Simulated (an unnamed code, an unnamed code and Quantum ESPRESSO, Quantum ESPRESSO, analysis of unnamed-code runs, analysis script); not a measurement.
# Do two programs agree on V_N in AlN (P6_3mc)? (unnamed code and Quantum ESPRESSO)

Aim: the levels of V_N in AlN (P6_3mc) from two independent programs, on the same model: a cell of 72 host atoms with 1 N taken out. One script applies the same correction to both.

Program: the unnamed code and Quantum ESPRESSO. Level of theory: two programs on one cell. Results are calculated unless marked as measured.

**1. The structure**

The cell holds 71 atoms: 36 Al and 35 N. Its edges and angles: a = 9.345 Å, b = 9.345 Å, c = 9.978 Å, α = 90.0°, β = 90.0°, γ = 120.0°. It derives from AlN (space group P6_3mc). Nearest the centre at fractional (0.556, 0.444, 0.440): Al26 at 1.89 Å, Al57 at 1.89 Å, Al34 at 1.89 Å, Al33 at 1.90 Å, N32 at 3.08 Å, N63 at 3.08 Å, N28 at 3.08 Å, N59 at 3.08 Å.

As a file:

```
CELL_PARAMETERS angstrom
9.34497 0.00000 0.00000
-4.67248 8.09298 0.00000
0.00000 0.00000 9.97783
ATOMIC_POSITIONS crystal
Al 0.22222 0.11111 0.24956
Al 0.11111 0.22222 0.49956
N 0.22222 0.11111 0.44044
N 0.11111 0.22222 0.19044
Al 0.22222 0.11111 0.74956
Al 0.11111 0.22222 0.99956
N 0.22222 0.11111 0.94044
N 0.11111 0.22222 0.69044
Al 0.22222 0.44444 0.24956
Al 0.11111 0.55556 0.49956
N 0.22222 0.44444 0.44044
N 0.11111 0.55556 0.19044
Al 0.22222 0.44444 0.74956
Al 0.11111 0.55556 0.99956
N 0.22222 0.44444 0.94044
N 0.11111 0.55556 0.69044
Al 0.22222 0.77778 0.24956
Al 0.11111 0.88889 0.49956
N 0.22222 0.77778 0.44044
N 0.11111 0.88889 0.19044
Al 0.22222 0.77778 0.74956
Al 0.11111 0.88889 0.99956
N 0.22222 0.77778 0.94044
N 0.11111 0.88889 0.69044
Al 0.55556 0.11111 0.24956
Al 0.44444 0.22222 0.49956
N 0.55556 0.11111 0.44044
N 0.44444 0.22222 0.19044
Al 0.55556 0.11111 0.74956
Al 0.44444 0.22222 0.99956
N 0.55556 0.11111 0.94044
N 0.44444 0.22222 0.69044
Al 0.55556 0.44444 0.24956
Al 0.44444 0.55556 0.49956
N 0.44444 0.55556 0.19044
Al 0.55556 0.44444 0.74956
Al 0.44444 0.55556 0.99956
N 0.55556 0.44444 0.94044
N 0.44444 0.55556 0.69044
Al 0.55556 0.77778 0.24956
Al 0.44444 0.88889 0.49956
N 0.55556 0.77778 0.44044
N 0.44444 0.88889 0.19044
Al 0.55556 0.77778 0.74956
Al 0.44444 0.88889 0.99956
N 0.55556 0.77778 0.94044
N 0.44444 0.88889 0.69044
Al 0.88889 0.11111 0.24956
Al 0.77778 0.22222 0.49956
N 0.88889 0.11111 0.44044
N 0.77778 0.22222 0.19044
Al 0.88889 0.11111 0.74956
Al 0.77778 0.22222 0.99956
N 0.88889 0.11111 0.94044
N 0.77778 0.22222 0.69044
Al 0.88889 0.44444 0.24956
Al 0.77778 0.55556 0.49956
N 0.88889 0.44444 0.44044
N 0.77778 0.55556 0.19044
Al 0.88889 0.44444 0.74956
Al 0.77778 0.55556 0.99956
N 0.88889 0.44444 0.94044
N 0.77778 0.55556 0.69044
Al 0.88889 0.77778 0.24956
Al 0.77778 0.88889 0.49956
N 0.88889 0.77778 0.44044
N 0.77778 0.88889 0.19044
Al 0.88889 0.77778 0.74956
Al 0.77778 0.88889 0.99956
N 0.88889 0.77778 0.94044
N 0.77778 0.88889 0.69044
```

The host's dielectric constants go in as inputs: (4.51, 4.51, 4.73) along x, y and z for the electrons alone, (8.19, 8.19, 9.69) along x, y and z with the ions, from a response run on this crystal (DFPT, PBEsol, ph.x of Quantum ESPRESSO) at that run's own cell.

The cell's shortest repeat is 9.3 Å.

**2. The unnamed code: the charge states**

Each charge needs its own total energy at its own relaxed structure. The first state starts from small random displacements of the atoms near the defect, and the others from the structure of a charge already relaxed. A uniform background keeps charged cells neutral.

Method: plane-wave PAW DFT, PBEsol. One state in full; the table below says how the others differ.

input.yaml reads:

```yaml
crystal:
  lattice:
    - [9.3449670082, 8.62e-08, 0.0]
    - [-4.6724835787, 8.0929787835, 0.0]
    - [0.0, 0.0, 9.9778324024]
  atoms:
    - { symbol: Al, position: [0.2222222222, 0.1111111111, 0.249560765] }
    - { symbol: Al, position: [0.1111111111, 0.2222222222, 0.499560765] }
    - { symbol: "N", position: [0.228320073, 0.1135510431, 0.43987042] }
    - { symbol: "N", position: [0.1111111111, 0.2222222222, 0.190439235] }
    - { symbol: Al, position: [0.2222222222, 0.1111111111, 0.749560765] }
    - { symbol: Al, position: [0.1111111111, 0.2222222222, 0.999560765] }
    - { symbol: "N", position: [0.2222222222, 0.1111111111, 0.940439235] }
    - { symbol: "N", position: [0.1111111111, 0.2222222222, 0.690439235] }
    - { symbol: Al, position: [0.2222222222, 0.4444444444, 0.249560765] }
    - { symbol: Al, position: [0.1111111111, 0.5555555556, 0.499560765] }
    - { symbol: "N", position: [0.2199314894, 0.4383333748, 0.4406113397] }
    - { symbol: "N", position: [0.1111111111, 0.5555555556, 0.190439235] }
    - { symbol: Al, position: [0.2222222222, 0.4444444444, 0.749560765] }
    - { symbol: Al, position: [0.1111111111, 0.5555555556, 0.999560765] }
    - { symbol: "N", position: [0.2222222222, 0.4444444444, 0.940439235] }
    - { symbol: "N", position: [0.1111111111, 0.5555555556, 0.690439235] }
    - { symbol: Al, position: [0.2222222222, 0.7777777778, 0.249560765] }
    - { symbol: Al, position: [0.1111111111, 0.8888888889, 0.499560765] }
    - { symbol: "N", position: [0.2222222222, 0.7777777778, 0.440439235] }
    - { symbol: "N", position: [0.1111111111, 0.8888888889, 0.190439235] }
    - { symbol: Al, position: [0.2222222222, 0.7777777778, 0.749560765] }
    - { symbol: Al, position: [0.1111111111, 0.8888888889, 0.999560765] }
    - { symbol: "N", position: [0.2222222222, 0.7777777778, 0.940439235] }
    - { symbol: "N", position: [0.1111111111, 0.8888888889, 0.690439235] }
    - { symbol: Al, position: [0.5555555556, 0.1111111111, 0.249560765] }
    - { symbol: Al, position: [0.4438832304, 0.2268479314, 0.501507262] }
    - { symbol: "N", position: [0.5519090722, 0.1135666106, 0.4398872826] }
    - { symbol: "N", position: [0.4442766263, 0.2262934605, 0.1872851674] }
    - { symbol: Al, position: [0.5555555556, 0.1111111111, 0.749560765] }
    - { symbol: Al, position: [0.4444444444, 0.2222222222, 0.999560765] }
    - { symbol: "N", position: [0.5555555556, 0.1111111111, 0.940439235] }
    - { symbol: "N", position: [0.4411443662, 0.2162143423, 0.6915743463] }
    - { symbol: Al, position: [0.5568878162, 0.4472801258, 0.2451093899] }
    - { symbol: Al, position: [0.4419462849, 0.5570213598, 0.4957475936] }
    - { symbol: "N", position: [0.4411879096, 0.5582330711, 0.189071057] }
    - { symbol: Al, position: [0.5592784624, 0.450358771, 0.7483018629] }
    - { symbol: Al, position: [0.4444444444, 0.5555555556, 0.999560765] }
    - { symbol: "N", position: [0.5555555556, 0.4444444444, 0.940439235] }
    - { symbol: "N", position: [0.447771931, 0.5528417423, 0.6914481471] }
    - { symbol: Al, position: [0.5555555556, 0.7777777778, 0.249560765] }
    - { symbol: Al, position: [0.4444444444, 0.8888888889, 0.499560765] }
    - { symbol: "N", position: [0.5515779836, 0.77317406, 0.4433896464] }
    - { symbol: "N", position: [0.4444444444, 0.8888888889, 0.190439235] }
    - { symbol: Al, position: [0.5555555556, 0.7777777778, 0.749560765] }
    - { symbol: Al, position: [0.4444444444, 0.8888888889, 0.999560765] }
    - { symbol: "N", position: [0.5555555556, 0.7777777778, 0.940439235] }
    - { symbol: "N", position: [0.4444444444, 0.8888888889, 0.690439235] }
    - { symbol: Al, position: [0.8888888889, 0.1111111111, 0.249560765] }
    - { symbol: Al, position: [0.7777777778, 0.2222222222, 0.499560765] }
    - { symbol: "N", position: [0.8888888889, 0.1111111111, 0.440439235] }
    - { symbol: "N", position: [0.7777777778, 0.2222222222, 0.190439235] }
    - { symbol: Al, position: [0.8888888889, 0.1111111111, 0.749560765] }
    - { symbol: Al, position: [0.7777777778, 0.2222222222, 0.999560765] }
    - { symbol: "N", position: [0.8888888889, 0.1111111111, 0.940439235] }
    - { symbol: "N", position: [0.7777777778, 0.2222222222, 0.690439235] }
    - { symbol: Al, position: [0.8888888889, 0.4444444444, 0.249560765] }
    - { symbol: Al, position: [0.7765141506, 0.5533320045, 0.5042339139] }
    - { symbol: "N", position: [0.886130508, 0.4425697249, 0.4448990845] }
    - { symbol: "N", position: [0.7756401345, 0.5518998294, 0.1944684967] }
    - { symbol: Al, position: [0.8888888889, 0.4444444444, 0.749560765] }
    - { symbol: Al, position: [0.7777777778, 0.5555555556, 0.999560765] }
    - { symbol: "N", position: [0.8888888889, 0.4444444444, 0.940439235] }
    - { symbol: "N", position: [0.7802415049, 0.5613766366, 0.6888132119] }
    - { symbol: Al, position: [0.8888888889, 0.7777777778, 0.249560765] }
    - { symbol: Al, position: [0.7777777778, 0.8888888889, 0.499560765] }
    - { symbol: "N", position: [0.8879097092, 0.7722897202, 0.4388377793] }
    - { symbol: "N", position: [0.7777777778, 0.8888888889, 0.190439235] }
    - { symbol: Al, position: [0.8888888889, 0.7777777778, 0.749560765] }
    - { symbol: Al, position: [0.7777777778, 0.8888888889, 0.999560765] }
    - { symbol: "N", position: [0.8888888889, 0.7777777778, 0.940439235] }
    - { symbol: "N", position: [0.7777777778, 0.8888888889, 0.690439235] }
total_charge: -1
basis:
  ecutwfc: 420
  xc_grid: 2
hamiltonian:
  xc: pbesol
  pseudopotentials: { kind: paw, paw: { folder: soft_1 }, xc_functional: pbe }
kpoints:
  mp_grid: { grid: [1, 1, 1], shift: [0.25, 0.25, 0.25] }
scf:
  occupations: { method: fermi_dirac, width: 0.01 }
  max_iter: 200
output:
  forces: true
  eigenvalues: unsolved
  write_density: true
  write_potential: true
  volumetric_format: npy
relax:
  f_tol: 0.02
  max_steps: 70
```

Launch:

```
> dft run input.yaml --threads 4 --pin off --max-ram 16015MiB --backend cpu --events-out ev --progress --plain --runs-dir out
```

Numbers of over 12 decimals in the logs are rounded to 6 here.

What it wrote:

```text
[... repeated set-up lines and file paths are left out, and long positions are rounded to six places ...]
settings of this run that can trade accuracy for cost: output.eigenvalues: unsolved. Do not mix this run's numbers with those of runs without the same settings; the input reference describes each key
The last accepted step is kept in <dir> (removed where the run ends without a failure and the disk answers)
Engine: dft, x86_64-unknown-linux-gnu
Pseudopotentials: kind: paw
Pseudopotential: Al, paw, valence charge 3, recommended cutoff 420 eV (normal), soft_1/Al.paw
Pseudopotential: N, paw, valence charge 5, recommended cutoff 420 eV (normal), soft_1/N.paw
Functional definition: PBEsol
  exchange = pbesol_x
  correlation = pbesol_c
Crystal: 71 atoms, lattice volume = 754.610 Å³
Basis set: ecut = 420 eV, 14781 PW (Γ), exchange–correlation on 128×128×144 points (8 copies of the dense FFT grid, shifted against one another)
[...]
atoms:
    - { symbol: Al, position: [0.220585, 0.107866, 0.249162] }
    - { symbol: Al, position: [0.113287, 0.223913, 0.498780] }
    - { symbol: N, position: [0.216626, 0.106186, 0.439242] }
    [... 22 atoms left out ...]
    - { symbol: Al, position: [0.445759, 0.231922, 0.480970] }
    - { symbol: N, position: [0.554763, 0.110198, 0.439135] }
    [... 5 atoms left out ...]
    - { symbol: Al, position: [0.539926, 0.421028, 0.255146] }
    - { symbol: Al, position: [0.469020, 0.562534, 0.504483] }
    [... 1 atom left out ...]
    - { symbol: Al, position: [0.559814, 0.450622, 0.744488] }
    [... 2 atoms left out ...]
    - { symbol: N, position: [0.442803, 0.558868, 0.696228] }
    [... 17 atoms left out ...]
    - { symbol: Al, position: [0.767156, 0.567446, 0.508742] }
    [... 1 atom left out ...]
    - { symbol: N, position: [0.768987, 0.549732, 0.193991] }
    [... 3 atoms left out ...]
    - { symbol: N, position: [0.786899, 0.560922, 0.699790] }
    [... 8 atoms left out ...]
settings of this run that can trade accuracy for cost: output.eigenvalues: unsolved. Do not mix this run's numbers with those of runs without the same settings; the input reference describes each key
[key lines of the parts left out:]
SCF converged after 5 iterations
Free energy (F): -32220.834241 eV
Fermi energy:    10.528183 eV
```

Elapsed: 63 s, on 4 threads of Intel Xeon Platinum 8488C (Sapphire Rapids), shared host; peak memory 1.2 GiB; 3.9 min of CPU time.

The runs, on 4 threads of Intel Xeon Platinum 8488C (Sapphire Rapids), shared host:

| charge | moment held (μB) | k-points | occupations | outcome | force calls | largest force component (eV/Å) | time |
| --- | --- | --- | --- | --- | --- | --- | --- |
| −1 | no spin | one point at (¼, ¼, ¼) | fixed | not converged | - | - | 24 s |
| −1 | no spin | one point at (¼, ¼, ¼) | 0.01 eV wide | converged | 18 | 0.0089 | 63 s |
| +1 | no spin | one point at (¼, ¼, ¼) | fixed | converged | 6 | 0.0059 | 20 s |
| +3 | no spin | one point at (¼, ¼, ¼) | fixed | converged | 7 | 0.0089 | 26 s |
| +2 | 1 | one point at (¼, ¼, ¼) | fixed | converged | 8 | 0.0084 | 60 s |
| 0 | 1 | one point at (¼, ¼, ¼) | fixed | converged | 5 | 0.015 | 36 s |

**3. Quantum ESPRESSO: the charge states**

Each charge needs its own total energy at its own relaxed structure. Quantum ESPRESSO starts from the structures that the unnamed code relaxed in the same cell. A uniform background keeps charged cells neutral.

Method: Quantum ESPRESSO plane-wave DFT, PBEsol, GBRV 1.5 PBEsol potentials. One state in full; the table below says how the others differ.

pw.in reads:

```
&CONTROL
  calculation = 'relax'
  prefix = 'pwscf'
  outdir = './tmp'
  pseudo_dir = './pseudo'
  tprnfor = .true.
  disk_io = 'low'
  nstep = 70
  forc_conv_thr = 0.00078
  etot_conv_thr = 0.0001
/
&SYSTEM
  ibrav = 0
  nat = 71
  ntyp = 2
  ecutwfc = 40
  ecutrho = 324
  nbnd = 146
  occupations = 'smearing'
  smearing = 'fd'
  degauss = 0.00073499
  tot_charge = -1
  nosym = .true.
/
&ELECTRONS
  conv_thr = 7d-08
  electron_maxstep = 100
  mixing_beta = 0.5
/
&IONS
  ion_dynamics = 'bfgs'
/
ATOMIC_SPECIES
Al    26.9815 al_pbesol_v1.uspp.F.UPF
N     14.0070 n_pbesol_v1.2.uspp.F.UPF
CELL_PARAMETERS angstrom
   9.3449669604   -0.0000000009    0.0000000000
  -4.6724836302    8.0929788684    0.0000000000
   0.0000000000    0.0000000000    9.9778324024
ATOMIC_POSITIONS crystal
Al     0.2205845885    0.1078660860    0.2491620200
Al     0.1132867672    0.2239134726    0.4987803655
[... 8 atom lines left out ...]
N      0.2312085423    0.4484598160    0.4440289527
[... 14 atom lines left out ...]
Al     0.4457591490    0.2319216619    0.4809697746
N      0.5547625054    0.1101982664    0.4391352341
[... 4 atom lines left out ...]
N      0.4478253229    0.2291563974    0.6800338043
Al     0.5399256078    0.4210275791    0.2551457222
Al     0.4690203252    0.5625340075    0.5044831991
N      0.4456980908    0.5516623292    0.1914091806
Al     0.5598135013    0.4506222825    0.7444883945
[... 2 atom lines left out ...]
N      0.4428033145    0.5588684121    0.6962283347
[... 17 atom lines left out ...]
Al     0.7671564330    0.5674459399    0.5087418259
N      0.8825914215    0.4492491711    0.4440583005
N      0.7689865232    0.5497315468    0.1939908232
[... 11 atom lines left out ...]
N      0.7789375642    0.8901487186    0.6918673061
K_POINTS crystal
1
0.25 0.25 0.25 1.0
```

pp_potential.in reads:

```
&INPUTPP
  prefix = 'pwscf'
  outdir = './tmp'
  filplot = 'potential.dat'
  plot_num = 11
/
&PLOT
  nfile = 1
  filepp(1) = 'potential.dat'
  iflag = 3
  output_format = 6
  fileout = 'potential.cube'
/
```

Launch:

```
> OMP_NUM_THREADS=1 mpirun -n 4 pw.x -in pw.in > pw.out
> OMP_NUM_THREADS=1 mpirun -n 4 pp.x -in pp_potential.in > pp_potential.out
```

What it wrote:

```text
[shortened: banners, details of potentials and solvers, and blank lines are left out]
     bravais-lattice index     =            0
     lattice parameter (alat)  =      17.6594  a.u.
     unit-cell volume          =    5092.3586 (a.u.)^3
     number of atoms/cell      =           71
     number of atomic types    =            2
     number of electrons       =       284.00
     number of Kohn-Sham states=          146
     kinetic-energy cutoff     =      40.0000  Ry
     charge density cutoff     =     324.0000  Ry
     scf convergence threshold =      7.0E-08
     mixing beta               =       0.5000
     number of iterations used =            8  plain     mixing
     energy convergence thresh.=      1.0E-04
     force convergence thresh. =      7.8E-04
     Exchange-correlation= SLA  PW   PSX  PSC
                           (   1   4  10   8   0   0   0)
     nstep                     =           70
     crystal axes: (cart. coord. in units of alat)
[...]
new trust radius        =       0.0012535360 bohr
[...]
ATOMIC_POSITIONS (crystal)
Al               0.2205854291        0.1078566830        0.2491692457
[...]
Self-consistent Calculation
[...]
k = 0.2500 0.4330 0.2341 ( 21770 PWs)   bands (ev):
    -7.9816  -7.6808  -7.6084  -7.5084  -7.2482  -7.1332  -6.8218  -6.7862
[...]
the Fermi energy is    10.5655 ev
!    total energy              =    -949.75572980 Ry
[...]
convergence has been achieved in   5 iterations
     Forces acting on atoms (cartesian axes, Ry/au):
     atom    1 type  1   force =    -0.00002777   -0.00009466   -0.00000857
[...]
Total force =     0.001230     Total SCF correction =     0.000044
[...]
bfgs converged in   3 scf cycles and   2 bfgs steps
[...]
End of BFGS Geometry Optimization
     Final energy             =    -949.7557297956 Ry
[...]
ATOMIC_POSITIONS (crystal)
Al               0.2205819924        0.1078447182        0.2491747809
[...]
JOB DONE.
```

The runs, on 4 MPI ranks of Intel Xeon Platinum 8488C (Sapphire Rapids), shared host:

```csv
charge,moment held (μB),k-points,occupations,outcome,force calls,largest force component (eV/Å)
−1,no spin,"one point at (¼, ¼, ¼)",0.01 eV wide,converged,3,0.013
+1,no spin,"one point at (¼, ¼, ¼)",fixed,converged,3,0.014
+3,no spin,"one point at (¼, ¼, ¼)",fixed,converged,2,0.019
+2,1,"one point at (¼, ¼, ¼)",fixed,converged,2,0.018
0,1,"one point at (¼, ¼, ¼)",fixed,converged,4,0.012
```

**4. Corrections**

A charged cell interacts with its periodic copies and the background. The energy of a point charge, screened by the host's static dielectric constant, removes the leading part. The potential at far atoms (Gaussian weight of 0.7 Å), less the host's and less the model's, gives a shift, which enters times the charge. Each program has its own host run, band edges and elemental references.

unnamed code, by state, in eV:

| charge | moment (μB) | energy over the host, electrons at the valence top | point-charge term | shift at far sites | its spread | correction |
| --- | --- | --- | --- | --- | --- | --- |
| −1 | 0 | 387.932 | 0.261 | -0.055 | 0.030 | 0.316 |
| +1 | 0 | 381.219 | 0.261 | -0.128 | 0.022 | 0.133 |
| +3 | 0 | 379.597 | 2.348 | -0.287 | 0.127 | 1.488 |
| +2 | 1 | 380.532 | 1.044 | -0.201 | 0.064 | 0.642 |
| 0 | 1 | 384.563 | 0.000 | -0.091 | 0.014 | 0.000 |

Quantum ESPRESSO, by state, in eV:

```csv
charge,moment (μB),"energy over the host, electrons at the valence top",point-charge term,shift at far sites,its spread,correction
−1,0,282.776,0.261,-0.052,0.037,0.313
+1,0,276.125,0.261,-0.131,0.022,0.130
+3,0,274.569,2.348,-0.301,0.128,1.446
+2,1,275.474,1.044,-0.210,0.065,0.623
0,1,279.438,0.000,-0.089,0.017,0.000
```

**5. Side by side**

Gap and levels in eV, each from its own valence top; in brackets without the correction:

```csv
program,gap,(+3/+2),(+2/+1),(+1/0),(0/−1)
unnamed code,4.084,0.090 (0.936),0.177 (0.686),3.212 (3.344),3.685 (3.369)
Quantum ESPRESSO,4.075,0.083 (0.905),0.157 (0.650),3.184 (3.314),3.651 (3.338)
```

Formation energies in eV, Fermi level at the valence top, the exchanged atoms taken from or given to their elements:

```
charge  unnamed  Quantum ESPRESSO  difference
    +3   2.608             2.713       0.105
    +2   2.698             2.796       0.098
    +1   2.875             2.953       0.078
     0   6.086             6.136       0.050
    −1   9.771             9.787       0.016
```

**6. Outcome**

```
difference in the gap                    : 0.009 eV
largest difference in a level            : 0.034 eV
largest difference in a formation energy : 0.105 eV
```

The corrected levels differ by at most 0.034 eV, at (0/−1), the gaps by 0.009 eV and the formation energies by 0.105 eV. The unnamed code gives (+1/0) at 3.21 and (0/−1) at 3.68 eV above the valence top and, in doubt (see the remarks), (+3/+2) at 0.09 and (+2/+1) at 0.18 eV, in a gap of 4.08 eV (charges −1 to +3 were run). Quantum ESPRESSO gives (+1/0) at 3.18 and (0/−1) at 3.65 eV above the valence top and, in doubt (see the remarks), (+3/+2) at 0.08 and (+2/+1) at 0.16 eV, in a gap of 4.08 eV (charges −1 to +3 were run). From the first structures the second relaxations gained under 0.001 eV. The remarks that follow take the numbers of the unnamed code. (+3/+2) lies within 0.15 eV of a band edge, inside the error of the method. At this k-point the host supercell misses the unit cell's energy on a dense mesh by 0.016 eV an atom, so the levels may move on a mesh. The largest move off an ideal site is 0.1 Å at charge +1 and 0.6 Å at +3; each charge was relaxed from one start, so a lower structure may have been missed. The potential shift scatters over the far sites; times the charge that is up to 0.38 eV, a measure of how far the corrections hold. Under Al-rich conditions the lowest formation energy of the charges run is negative for Fermi levels from 0.00 to 0.12 eV. The elemental reference is the N2 molecule, taken at 0 K, with no correction of the binding and no zero-point energy. Core time for the states listed: 15 min with the unnamed code, the first from displaced ideal sites and the others chained to it, on shared hosts. Agreement tests the programs, not the model: both share the functional (unnamed code's PAW files were made with PBE), the cell, the sampling and the correction. What this leaves open: one k-point off the zone centre stands for the whole zone; the host was not tested for a distortion of lower energy; PBEsol makes the gap too small and tends to spread out bound carriers.

[Logs are printed without paths, hosts, clocks, repeated set-up lines and the standing remarks that a program may print on its own settings, such as how far it seeks lower states.]

[Hosts, paths, dates, database ids (printed as entryN), source tags and the programs' standing remarks are cut or masked in the printed files.]

[Where a table of states has a column of steps, it counts the stored structures, which are thinned; the runs took as many ionic steps or more.]

[For some hosts the program warned that the k-mesh of the response run may be too coarse for force constants and the static dielectric constant; such warnings are not shown here.]

[This study's Quantum ESPRESSO runs used version 7.5.]
